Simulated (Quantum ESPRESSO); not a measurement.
## ZrO2 (Cubic zirconia): the gap against the share of exact exchange

How does the gap of ZrO2 (Cubic zirconia) depend on the share of exact exchange in a hybrid functional?

Method: DFT PBE, scalar-relativistic, plane waves, PseudoDojo norm-conserving pseudopotentials, table sr-pbe-0.4.1-standard, in the first sound run; inputs show where later runs differ, in Quantum ESPRESSO 7.5.

This is a report of a sequence of runs, with most program output left out.

The database entry behind the starting cell differs from later determinations by our own check (about 0.5 % short), so it need not match the best structure at ambient conditions.

## (1) The structure

The structure is cubic, space group Fm-3m (No. 225). Conventional cell: a = 5.070 Å, b = 5.070 Å, c = 5.070 Å, α = 90.00°, β = 90.00°, γ = 90.00°. Zr has 8 O at 2.20 Å nearest. O has 4 Zr at 2.20 Å nearest. Farther neighbours and most contacts between anions are not listed.

Coordinates:

```cif
data_structure
_symmetry_space_group_name_H-M 'P 1'
_symmetry_Int_Tables_number 1
_cell_length_a 3.5850
_cell_length_b 3.5850
_cell_length_c 3.5850
_cell_angle_alpha 60.000
_cell_angle_beta 60.000
_cell_angle_gamma 60.000
_cell_volume 32.58
loop_
_atom_site_label
_atom_site_type_symbol
_atom_site_fract_x
_atom_site_fract_y
_atom_site_fract_z
_atom_site_occupancy
Zr1 Zr 0.00000 0.00000 0.00000 1
O2 O 0.25000 0.25000 0.25000 1
O3 O 0.75000 0.75000 0.75000 1
```

## (2) Ground state

The semilocal ground state, on a finer mesh, as the point of departure.

Contents of scf.in:

```
&CONTROL
  calculation = 'scf'
  prefix      = 'x'
  outdir      = './tmp'
  pseudo_dir  = './pseudo'
  tprnfor     = .true.
  tstress     = .true.
/
&SYSTEM
  ibrav       = 0
  nat         = 3
  ntyp        = 2
  ecutwfc     = 84.0
  occupations = 'fixed'
  nbnd        = 14
/
&ELECTRONS
  conv_thr         = 1.0d-12
  mixing_beta      = 0.7
  electron_maxstep = 100
/
ATOMIC_SPECIES
 Zr     91.2240  Zr.upf
 O      15.9990  O.upf
CELL_PARAMETERS angstrom
     0.000000000    2.535000000    2.535000000
     2.535000000    0.000000000    2.535000000
     2.535000000    2.535000000    0.000000000
ATOMIC_POSITIONS crystal
 Zr     0.000000000   0.000000000   0.000000000
 O      0.250000000   0.250000000   0.250000000
 O      0.750000000   0.750000000   0.750000000
K_POINTS automatic
 8 8 8 0 0 0
```

Command:

```
$ OMP_NUM_THREADS=1 mpirun -n 4 pw.x -nk 4 -in scf.in > scf.out
```

The job ended after 8.3 s (4 MPI ranks of Arm Neoverse V2, shared host; peak memory 0.08 GiB; 33 s of CPU time).

This step gave:

* free energy: -2283.2059 eV
* energy per atom: -761.0686 eV
* volume per atom: 10.86 Å³
* pressure: 6.291 GPa
* gap on the ground-state mesh: 3.399 eV

At this level the gap is 3.40 eV on the k-mesh of the self-consistent run, which can miss the band edges.

## (3) Hybrid run, α = 0.01

A share α of the semilocal exchange (in the screened form, of its short-range part) is replaced by exact exchange; cell, mesh and files are the same in all hybrid runs, which are listed by α.

This step: DFT HSE-type hybrid, scalar-relativistic, plane waves, PseudoDojo norm-conserving pseudopotentials, table sr-pbe-0.4.1-standard (Quantum ESPRESSO 7.5).

scf.in: that of step 2 with these lines changed.

```diff
@@ -5,15 +5,21 @@
   pseudo_dir  = './pseudo'
-  tprnfor     = .true.
-  tstress     = .true.
+  tprnfor     = .false.
+  tstress     = .false.
 /
 &SYSTEM
-  ibrav       = 0
-  nat         = 3
-  ntyp        = 2
-  ecutwfc     = 84.0
-  occupations = 'fixed'
-  nbnd        = 14
+  ibrav        = 0
+  nat          = 3
+  ntyp         = 2
+  ecutwfc      = 84.0
+  input_dft    = 'hse'
+  occupations  = 'fixed'
+  nbnd         = 14
+  nqx1         = 2
+  nqx2         = 2
+  nqx3         = 2
+  ecutfock     = 126
+  exx_fraction = 0.01
 /
 &ELECTRONS
-  conv_thr         = 1.0d-12
+  conv_thr         = 1.0d-08
   mixing_beta      = 0.7
@@ -33,2 +39,2 @@
 K_POINTS automatic
- 8 8 8 0 0 0
+ 4 4 4 0 0 0
```

Wall time 6.7 s (4 MPI ranks); peak memory 0.2 GiB.

This step gave:

- free energy: -2281.8760 eV
- energy per atom: -760.6253 eV
- gap on the mesh of this run: 3.467 eV

At α = 0.01 the gap is 3.467 eV.

## (4) Hybrid run, α = 0.05

Against step 3, at the same geometry, the exact exchange changes.

scf.in: that of step 3 with these lines changed.

```diff
@@ -20,3 +20,3 @@
   ecutfock     = 126
-  exx_fraction = 0.01
+  exx_fraction = 0.05
 /
```

Wall time 8.4 s (4 MPI ranks); peak memory 0.2 GiB; 33 s of CPU time.

At α = 0.05 the gap is 3.743 eV, +276 meV from α = 0.01.

## (5) Hybrid run, α = 0.1

Against step 4, at the same geometry, the exact exchange changes.

scf.in: that of step 4 with these lines changed.

```diff
@@ -20,3 +20,3 @@
   ecutfock     = 126
-  exx_fraction = 0.05
+  exx_fraction = 0.1
 /
```

The job ended after 8.9 s (4 MPI ranks; peak memory 0.2 GiB).

At α = 0.1 the gap is 4.092 eV, +349 meV from α = 0.05.

## (6) Hybrid run, α = 0.15

Against step 5, at the same geometry, the exact exchange changes.

scf.in: that of step 5 with these lines changed.

```diff
@@ -20,3 +20,3 @@
   ecutfock     = 126
-  exx_fraction = 0.1
+  exx_fraction = 0.15
 /
```

Elapsed: 10 s, on 4 MPI ranks; peak memory 0.2 GiB.

At α = 0.15 the gap is 4.446 eV, +353 meV from α = 0.1.

## (7) Hybrid run, α = 0.2

The geometry of step 6 again, with the exact exchange changed.

scf.in: that of step 6 with these lines changed.

```diff
@@ -20,3 +20,3 @@
   ecutfock     = 126
-  exx_fraction = 0.15
+  exx_fraction = 0.2
 /
```

Wall time 11 s (4 MPI ranks); peak memory 0.2 GiB; 43 s of CPU time.

At α = 0.2 the gap is 4.803 eV, +358 meV from α = 0.15.

## (8) Hybrid run, α = 0.25

Against step 7, at the same geometry, the exact exchange changes.

scf.in: that of step 7 with these lines changed.

```diff
@@ -20,3 +20,3 @@
   ecutfock     = 126
-  exx_fraction = 0.2
+  exx_fraction = 0.25
 /
```

The job ended after 12 s (4 MPI ranks; peak memory 0.2 GiB).

At α = 0.25 the gap is 5.165 eV, +361 meV from α = 0.2.

## (9) Hybrid run, α = 0.3

Against step 8, at the same geometry, the exact exchange changes.

scf.in: that of step 8 with these lines changed.

```diff
@@ -20,3 +20,3 @@
   ecutfock     = 126
-  exx_fraction = 0.25
+  exx_fraction = 0.3
 /
```

Elapsed: 13 s, on 4 MPI ranks; peak memory 0.2 GiB; 51 s of CPU time.

At α = 0.3 the gap is 5.531 eV, +366 meV from α = 0.25.

## (10) Hybrid run, α = 0.35

The geometry of step 9 again, with the exact exchange changed.

scf.in: that of step 9 with these lines changed.

```diff
@@ -20,3 +20,3 @@
   ecutfock     = 126
-  exx_fraction = 0.3
+  exx_fraction = 0.35
 /
```

Elapsed: 13 s, on 4 MPI ranks; peak memory 0.2 GiB; 53 s of CPU time.

At α = 0.35 the gap is 5.901 eV, +370 meV from α = 0.3.

## (11) Hybrid run, α = 0.4

The geometry of step 10 again, with the exact exchange changed.

scf.in: that of step 10 with these lines changed.

```diff
@@ -20,3 +20,3 @@
   ecutfock     = 126
-  exx_fraction = 0.35
+  exx_fraction = 0.4
 /
```

It took 14 s on 4 MPI ranks; peak memory 0.2 GiB; 54 s of CPU time.

At α = 0.4 the gap is 6.274 eV, +373 meV from α = 0.35.

## (12) Hybrid run, α = 0.45

Against step 11, at the same geometry, the exact exchange changes.

scf.in: that of step 11 with these lines changed.

```diff
@@ -20,3 +20,3 @@
   ecutfock     = 126
-  exx_fraction = 0.4
+  exx_fraction = 0.45
 /
```

The job ended after 14 s (4 MPI ranks; peak memory 0.2 GiB).

At α = 0.45 the gap is 6.652 eV, +377 meV from α = 0.4.

## (13) Results

```yaml
alpha_0p01: gap 3.467 eV
alpha_0p05: gap 3.743 eV
alpha_0p1: gap 4.092 eV
alpha_0p15: gap 4.446 eV
alpha_0p2: gap 4.803 eV
alpha_0p25: gap 5.165 eV
alpha_0p3: gap 5.531 eV
alpha_0p35: gap 5.901 eV
alpha_0p4: gap 6.274 eV
alpha_0p45: gap 6.652 eV
```

The gap grows almost linearly with the share α of exact exchange: E_g = 3.37 eV + 7.24 eV · α, with a largest miss of 23 meV. The exchange is screened beyond 1/ω with ω = 0.106 per bohr, so only its short-range part is mixed in. The gap is read on the 4×4×4 mesh, with exchange summed on 2×2×2 points; an extremum off the mesh would lower it, and a coarse exchange sum shifts gap and slope. Total energies of these runs are not comparable with the semilocal one. The pseudopotentials and their core corrections were made with PBE. Spin–orbit coupling is left out.

[Launcher and loader lines and one remark on files are left out of these logs.]

[Logs are printed without paths, hosts, clocks, repeated set-up lines and the standing remarks that a program may print on its own settings, such as how far it seeks lower states.]

[Hosts, paths, dates, database ids (printed as entryN), source tags and the programs' standing remarks are cut or masked in the printed files.]
